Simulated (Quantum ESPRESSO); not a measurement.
# Energy-loss spectra of SiC (Moissanite 3C) at finite momentum

What would EELS show for SiC (Moissanite 3C) at finite q?

Method: DFT, PBE, plane waves with norm-conserving potentials (PseudoDojo), scalar-relativistic, Liouville-Lanczos linear response at finite momentum transfer, in Quantum ESPRESSO 7.5.

### Step 1. Starting point

Symmetry: F-43m, No. 216, cubic system. Conventional cell: a = 4.358 Å, b = 4.358 Å, c = 4.358 Å, α = 90.00°, β = 90.00°, γ = 90.00°. Si has 4 C at 1.89 Å nearest. Nearest to C lie 4 Si at 1.89 Å. Farther neighbours are not listed.

### Step 2. Ground state

First the ground state: is it a metal or has it a gap?

This step: DFT, PBE, plane waves with norm-conserving potentials (PseudoDojo), scalar-relativistic, ground state (Quantum ESPRESSO 7.5).

Contents of scf.in:

```
&control
  calculation = 'scf'
  prefix = 'x'
  outdir = './tmp'
  pseudo_dir = './'
  verbosity = 'high'
/
&system
  ibrav = 0
  nat = 2
  ntyp = 2
  ecutwfc = 70
  occupations = 'smearing'
  smearing = 'fd'
  degauss = 0.003675
  nbnd = 8
/
&electrons
  conv_thr = 1e-09
  electron_maxstep = 100
/
ATOMIC_SPECIES
  Si 1.0 Si.upf
  C 1.0 C.upf
CELL_PARAMETERS angstrom
  0.000000000000 2.179000000000 2.179000000000
  2.179000000000 0.000000000000 2.179000000000
  2.179000000000 2.179000000000 0.000000000000
ATOMIC_POSITIONS crystal
  Si 0.000000000000 0.000000000000 0.000000000000
  C 0.750000000000 0.750000000000 0.750000000000
K_POINTS automatic
  9 9 9 0 0 0
```

On the command line:

```sh
$ mpirun -n 4 pw.x -nk 4 -in scf.in
```

Log:

```text
for quantum simulation of materials; please cite

     using ibrav=0 with symmetry is DISCOURAGED, use correct ibrav instead

     G-vector sticks info
     --------------------
     sticks:   dense  smooth     PW     G-vecs:    dense   smooth      PW
     Sum         649     649    199                11017    11017    1917

     Using Slab Decomposition

     bravais-lattice index     =            0
     lattice parameter (alat)  =       5.8233  a.u.
[...]
hartree contribution      =       2.33343354 Ry
     xc contribution           =      -7.55770957 Ry
     ewald contribution        =     -20.93122177 Ry

     convergence has been achieved in  11 iterations

     XML data file, charge density, pseudopotentials, collected wavefunctions

                                        0.00s GPU  (     330 calls)

=------------------------------------------------------------------------------=
   JOB DONE.
=------------------------------------------------------------------------------=
[key lines of the parts left out:]
!    total energy              =     -20.53946484 Ry
the Fermi energy is    10.2439 ev
```

Run time: 1.8 s. Hardware: 4 MPI ranks of Arm Neoverse V2, shared host; peak memory 0.05 GiB.

Numbers from this step:

- total energy: -20.54 Ry
- gap on the k-mesh: 1.508 eV
- direct gap on the mesh: 4.632 eV

There is a gap, 1.51 eV on this mesh (points off the mesh can give less).

### Step 3. Ground state with the final occupations

With the gap or the metal settled, the ground state is repeated with the fitting occupations, and the later steps take its density.

Changes to scf.in since step 2:

```diff
@@ -12,6 +12,3 @@
   ecutwfc = 70
-  occupations = 'smearing'
-  smearing = 'fd'
-  degauss = 0.003675
-  nbnd = 8
+  occupations = 'fixed'
 /
```

On the command line:

```sh
$ mpirun -n 4 pw.x -nk 4 -in scf.in
```

Log:

```text
[banner, memory and clock lines left out]

     using ibrav=0 with symmetry is DISCOURAGED, use correct ibrav instead

     G-vector sticks info

     bravais-lattice index     =            0
     lattice parameter (alat)  =       5.8233  a.u.
     unit-cell volume          =     139.6363 (a.u.)^3
     number of atoms/cell      =            2
     number of atomic types    =            2
     number of electrons       =         8.00
     number of Kohn-Sham states=            4
[...]
!    total energy              =     -20.53946484 Ry
     estimated scf accuracy    <          1.7E-10 Ry

     The total energy is the sum of the following terms:
     one-electron contribution =       5.61605458 Ry
     hartree contribution      =       2.33340315 Ry
     xc contribution           =      -7.55770080 Ry
     ewald contribution        =     -20.93122177 Ry

     convergence has been achieved in  18 iterations

     XML data file, charge density, pseudopotentials, collected wavefunctions

                                        0.00s GPU  (     699 calls)
```

The job ended after 2.2 s (4 MPI ranks; peak memory 0.05 GiB).

### Step 4. Loss function, TDDFT

At finite momentum transfer the loss function −Im 1/ε shows plasmons and single-particle transitions.

This step: DFT, PBE, plane waves with norm-conserving potentials (PseudoDojo), scalar-relativistic, Liouville-Lanczos linear response at finite momentum transfer (Quantum ESPRESSO 7.5).

Contents of eels.in:

```
&lr_input
  prefix = 'x'
  outdir = './tmp'
  restart = .false.
/
&lr_control
  calculator = 'lanczos'
  itermax = 300
  q1 = 0.14713
  q2 = 0.0
  q3 = 0.0
  approximation = 'TDDFT'
  pseudo_hermitian = .true.
/
```

Contents of spectrum.in:

```
&lr_input
  prefix = 'x'
  outdir = './tmp'
  eels = .true.
  itermax0 = 300
  itermax = 20000
  extrapolation = 'osc'
  epsil = 0.02205
  units = 1
  start = 0.0
  end = 40
  increment = 0.08
/
```

On the command line:

```sh
$ mpirun -n 4 turbo_eels.x -nk 4 -in eels.in
$ turbo_spectrum.x -in spectrum.in
```

Log:

```text
[banner, memory and clock lines left out]

     IMPORTANT: XC functional enforced from input :
     Exchange-correlation= PBE
                           (   1   4   3   4   0   0   0)
     Any further DFT definition will be discarded

     G-vector sticks info

     I. Timrov, N. Vast, R. Gebauer, and S. Baroni,
     Electron energy loss and inelastic x-ray scattering cross sections
     from time-dependent density-functional perturbation theory
     Phys. Rev. B 88, 064301 (2013); ibid. 91, 139901 (2015).

     I. Timrov, N. Vast, R. Gebauer, and S. Baroni,
     to time-dependent density-functional perturbation theory
     Comp. Phys. Commun. 196, 460 (2015).

     O. Motornyi, N. Vast, I. Timrov, O. Baseggio, S. Baroni, and A. Dal Corso
     Electron energy loss spectroscopy of bulk gold with ultrasoft
     pseudopotentials and the Liouville-Lanczos method
     Phys. Rev. B  102, 035156 (2020).

     Using the TDDFT approximation

     Transferred momentum: q = (   0.14713   0.00000   0.00000  ) in units 2*pi/a

     G-vector sticks info

     bravais-lattice index     =            0
     lattice parameter (alat)  =       5.8233  a.u.
     unit-cell volume          =     139.6363 (a.u.)^3
     number of atoms/cell      =            2
     number of atomic types    =            2
     number of electrons       =         8.00
     number of Kohn-Sham states=            4
     kinetic-energy cutoff     =      70.0000  Ry
     charge density cutoff     =     280.0000  Ry
     Exchange-correlation= PBE
                           (   1   4   3   4   0   0   0)

     celldm(1)=   5.823326  celldm(2)=   0.000000  celldm(3)=   0.000000
     celldm(4)=   0.000000  celldm(5)=   0.000000  celldm(6)=   0.000000

     crystal axes: (cart. coord. in units of alat)
               a(1) = (   0.000000   0.707107   0.707107 )
               a(2) = (   0.707107   0.000000   0.707107 )
               a(3) = (   0.707107   0.707107   0.000000 )

     reciprocal axes: (cart. coord. in units 2 pi/alat)
               b(1) = ( -0.707107  0.707107  0.707107 )
               b(2) = (  0.707107 -0.707107  0.707107 )
               b(3) = (  0.707107  0.707107 -0.707107 )

     ./Si.upf
     Pseudo is Norm-conserving + core correction, Zval =  4.0
     Generated using ONCVPSP code by D. R. Hamann
     Using radial grid of 1510 points,  6 beta functions with:
                l(1) =   0
                l(2) =   0
                l(3) =   1
                l(4) =   1
                l(5) =   2
                l(6) =   2

     ./C.upf
     Pseudo is Norm-conserving + core correction, Zval =  4.0
     Generated using ONCVPSP code by D. R. Hamann
     Using radial grid of 1248 points,  4 beta functions with:
                l(1) =   0
                l(2) =   0
                l(3) =   1
                l(4) =   1

     atomic species   valence    mass     pseudopotential
     Si                4.00     1.00000     Si( 1.00)
     C                 4.00     1.00000     C ( 1.00)

     24 Sym. Ops. (no inversion) found

   Cartesian axes

     site n.     atom                  positions (alat units)
         1        Si     tau(   1) = (   0.0000000   0.0000000   0.0000000  )
         2        C      tau(   2) = (   1.0606602   1.0606602   1.0606602  )

     number of k points=   450

     Number of k-points >= 100: set verbosity='high' to print them.

     Dense  grid:    11017 G-vectors     FFT dimensions: (  32,  32,  32)

     The potential is recalculated from file :

     Starting wfcs are    8 atomic wfcs

     Band Structure Calculation
     Davidson diagonalization with overlap

     ethr =  1.00E-11,  avg # of iterations = 13.0

     End of band structure calculation

     Number of k-points >= 100: set verbosity='high' to print the bands.

     highest occupied level (ev):     9.4949

     XML data file, pseudopotentials, collected wavefunctions

     bravais-lattice index     =            0
     lattice parameter (a_0)   =       5.8233  a.u.
     unit-cell volume          =     139.6363 (a.u.)^3
     number of atoms/cell      =            2
     number of atomic types    =            2
     kinetic-energy cut-off    =      70.0000  Ry
     charge density cut-off    =     280.0000  Ry
     Exchange-correlation= PBE
                           (   1   4   3   4   0   0   0)

     celldm(1)=    5.82333  celldm(2)=    0.00000  celldm(3)=    0.00000
     celldm(4)=    0.00000  celldm(5)=    0.00000  celldm(6)=    0.00000

     crystal axes: (cart. coord. in units of a_0)
               a(1) = (  0.0000  0.7071  0.7071 )
               a(2) = (  0.7071  0.0000  0.7071 )
               a(3) = (  0.7071  0.7071  0.0000 )

     reciprocal axes: (cart. coord. in units 2 pi/a_0)
               b(1) = ( -0.7071  0.7071  0.7071 )
               b(2) = (  0.7071 -0.7071  0.7071 )
               b(3) = (  0.7071  0.7071 -0.7071 )

     Atoms inside the unit cell:

   Cartesian axes

     site n.  atom      mass           positions (a_0 units)
        1     Si      1.0000   tau( 1) = (    0.00000    0.00000    0.00000  )
        2     C       1.0000   tau( 2) = (    1.06066    1.06066    1.06066  )

      4 Sym.Ops. (no q -> -q+G )

                                    s                        frac. trans.

      isym =  1     identity

 cryst.   s( 1) = (     1          0          0      )
                  (     0          1          0      )
                  (     0          0          1      )

 cart.    s( 1) = (  1.0000000 -0.0000000  0.0000000 )
                  ( -0.0000000  1.0000000  0.0000000 )
                  ( -0.0000000  0.0000000  1.0000000 )

 cryst.   s( 2) = (    -1          0          0      )
                  (    -1          0          1      )
                  (    -1          1          0      )

 cart.    s( 2) = (  1.0000000  0.0000000 -0.0000000 )
                  ( -0.0000000 -1.0000000 -0.0000000 )
                  ( -0.0000000 -0.0000000 -1.0000000 )

 cryst.   s( 3) = (    -1          0          0      )
                  (    -1          1          0      )
                  (    -1          0          1      )

 cart.    s( 3) = (  1.0000000 -0.0000000  0.0000000 )
                  ( -0.0000000 -0.0000000 -1.0000000 )
                  ( -0.0000000 -1.0000000 -0.0000000 )

 cryst.   s( 4) = (     1          0          0      )
                  (     0          0          1      )
                  (     0          1          0      )

 cart.    s( 4) = (  1.0000000  0.0000000 -0.0000000 )
                  ( -0.0000000  0.0000000  1.0000000 )
                  ( -0.0000000  1.0000000  0.0000000 )

     G cutoff =  240.5141  (  11017 G-vectors)     FFT grid: ( 32, 32, 32)
     number of k points=   450
                       cart. coord. in units 2pi/a_0
        k(    1) = (   0.0000000   0.0000000   0.0000000), wk =   0.0027435
        k(    2) = (   0.1471300   0.0000000   0.0000000), wk =   0.0000000
        k(    3) = (   0.0785674   0.0785674  -0.0785674), wk =   0.0054870
        k(    4) = (   0.2256974   0.0785674  -0.0785674), wk =   0.0000000
        k(    5) = (   0.1571348   0.1571348  -0.1571348), wk =   0.0054870
        k(    6) = (   0.3042648   0.1571348  -0.1571348), wk =   0.0000000
        k(    7) = (   0.2357023   0.2357023  -0.2357023), wk =   0.0054870
        k(    8) = (   0.3828323   0.2357023  -0.2357023), wk =   0.0000000
        k(    9) = (   0.3142697   0.3142697  -0.3142697), wk =   0.0054870
        k(   10) = (   0.4613997   0.3142697  -0.3142697), wk =   0.0000000
        k(   11) = (   0.1571348   0.0000000  -0.0000000), wk =   0.0027435
        k(   12) = (   0.3042648   0.0000000  -0.0000000), wk =   0.0000000
        k(   13) = (   0.2357023   0.0785674  -0.0785674), wk =   0.0054870
        k(   14) = (   0.3828323   0.0785674  -0.0785674), wk =   0.0000000
        k(   15) = (   0.3142697   0.1571348  -0.1571348), wk =   0.0054870
        k(   16) = (   0.4613997   0.1571348  -0.1571348), wk =   0.0000000
[...]
k(  443) = (   0.3928371   0.7071068   0.0785674), wk =   0.0109739
        k(  444) = (   0.5399671   0.7071068   0.0785674), wk =   0.0000000
        k(  445) = (   0.7071068  -0.0785674  -0.3928371), wk =   0.0109739
        k(  446) = (   0.8542368  -0.0785674  -0.3928371), wk =   0.0000000
        k(  447) = (  -0.7071068   0.0785674  -0.3928371), wk =   0.0109739
        k(  448) = (  -0.5599768   0.0785674  -0.3928371), wk =   0.0000000
        k(  449) = (   0.0785674  -0.3928371  -0.7071068), wk =   0.0109739
        k(  450) = (   0.2256974  -0.3928371  -0.7071068), wk =   0.0000000

     ./Si.upf
     Pseudo is Norm-conserving + core correction, Zval =  4.0
     Generated using ONCVPSP code by D. R. Hamann
     Using radial grid of 1510 points,  6 beta functions with:
                l(1) =   0
                l(2) =   0
                l(3) =   1
                l(4) =   1
                l(5) =   2
                l(6) =   2

     ./C.upf
     Pseudo is Norm-conserving + core correction, Zval =  4.0
     Generated using ONCVPSP code by D. R. Hamann
     Using radial grid of 1248 points,  4 beta functions with:
                l(1) =   0
                l(2) =   0
                l(3) =   1
                l(4) =   1

     LANCZOS LINEAR-RESPONSE SPECTRUM CALCULATION

     Using the pseudo-Hermitian Lanczos algorithm

     Number of Lanczos iterations =    300

     Lanczos iteration:      1
     alpha(00000001)=  0.000000
     beta (00000001)=  0.315292
     gamma(00000001)=  0.315292
     z1=       1  0.000000000000000E+00  0.000000000000000E+00

     Lanczos iteration:      2
     alpha(00000002)=  0.000000
     beta (00000002)=  4.157836
     gamma(00000002)=  4.157836
     z1=       1  0.758308164436793E-01  0.580293529898822E-17

     Lanczos iteration:      3
     alpha(00000003)=  0.000000
     beta (00000003)= 30.501921
     gamma(00000003)= 30.501921
     z1=       1  0.000000000000000E+00  0.000000000000000E+00

     Lanczos iteration:      4
     alpha(00000004)=  0.000000
     beta (00000004)= 48.155709
     gamma(00000004)= 48.155709
     z1=       1 -0.480313887127403E-01  0.242197389409166E-16

     Lanczos iteration:      5
     alpha(00000005)=  0.000000
     beta (00000005)= 32.784379
     gamma(00000005)= 32.784379
     z1=       1  0.000000000000000E+00  0.000000000000000E+00

     Lanczos iteration:      6
     alpha(00000006)=  0.000000
     beta (00000006)= 34.429016
     gamma(00000006)= 34.429016
     z1=       1  0.457369808780531E-01 -0.105683871522181E-15

     Lanczos iteration:      7
     alpha(00000007)=  0.000000
     beta (00000007)= 29.909275
     gamma(00000007)= 29.909275
     z1=       1  0.000000000000000E+00  0.000000000000000E+00

     Lanczos iteration:      8
     alpha(00000008)=  0.000000
     beta (00000008)= 34.061414
     gamma(00000008)= 34.061414
     z1=       1 -0.401615710999932E-01  0.228149496457874E-15

     Lanczos iteration:      9
     alpha(00000009)=  0.000000
     beta (00000009)= 33.553007
     gamma(00000009)= 33.553007
     z1=       1  0.000000000000000E+00  0.000000000000000E+00

     Lanczos iteration:     10
     alpha(00000010)=  0.000000
     beta (00000010)= 34.717214
     gamma(00000010)= 34.717214
     z1=       1  0.388147921651112E-01 -0.409721241753191E-15

[... 280 further cycles ...]
     Lanczos iteration:    291
     alpha(00000291)=  0.000000
     beta (00000291)= 34.929886
     gamma(00000291)= 34.929886
     z1=       1  0.000000000000000E+00  0.000000000000000E+00

     Lanczos iteration:    292
     alpha(00000292)=  0.000000
     beta (00000292)= 35.170111
     gamma(00000292)= 35.170111
     z1=       1 -0.181214451652420E-02 -0.103681283902064E-13

     Lanczos iteration:    293
     alpha(00000293)=  0.000000
     beta (00000293)= 34.782267
     gamma(00000293)= 34.782267
     z1=       1  0.000000000000000E+00  0.000000000000000E+00

     Lanczos iteration:    294
     alpha(00000294)=  0.000000
     beta (00000294)= 35.130348
     gamma(00000294)= 35.130348
     z1=       1  0.179418924429829E-02  0.902168100560272E-14

     Lanczos iteration:    295
     alpha(00000295)=  0.000000
     beta (00000295)= 34.889853
     gamma(00000295)= 34.889853
     z1=       1  0.000000000000000E+00  0.000000000000000E+00

     Lanczos iteration:    296
     alpha(00000296)=  0.000000
     beta (00000296)= 35.070943
     gamma(00000296)= 35.070943
     z1=       1 -0.178492479191015E-02 -0.770355543813989E-14

     Lanczos iteration:    297
     alpha(00000297)=  0.000000
     beta (00000297)= 34.824612
     gamma(00000297)= 34.824612
     z1=       1  0.000000000000000E+00  0.000000000000000E+00

     Lanczos iteration:    298
     alpha(00000298)=  0.000000
     beta (00000298)= 35.075071
     gamma(00000298)= 35.075071
     z1=       1  0.177217920165232E-02  0.635269374133158E-14

     Lanczos iteration:    299
     alpha(00000299)=  0.000000
     beta (00000299)= 34.910163
     gamma(00000299)= 34.910163
     z1=       1  0.000000000000000E+00  0.000000000000000E+00

     Lanczos iteration:    300
     alpha(00000300)=  0.000000
     beta (00000300)= 35.227450
     gamma(00000300)= 35.227450
     z1=       1 -0.175621744476117E-02 -0.498707927168093E-14
     End of Lanczos iterations

     Finished linear response calculation...

                                        0.00s GPU  (     150 calls)
                                        0.00s GPU  (    8550 calls)

     US routines

     EELS routines
                                        0.00s GPU  (     150 calls)
```

The job ended after 50 s (4 MPI ranks; peak memory 0.1 GiB).

This step gave:

```
f-sum rule violated by                                    : 21.96 %
centre of weight of the strongest loss peak in the window : 22.84 eV
```

(Part 1 of 2 ends here.)

[Machine, clock, banner and «Message from routine» lines are left out of the logs.]

[Logs are printed without paths, hosts, clocks, repeated set-up lines and the standing remarks that a program may print on its own settings, such as how far it seeks lower states.]

[Hosts, paths, dates, database ids (printed as entryN), source tags and the programs' standing remarks are cut or masked in the printed files.]
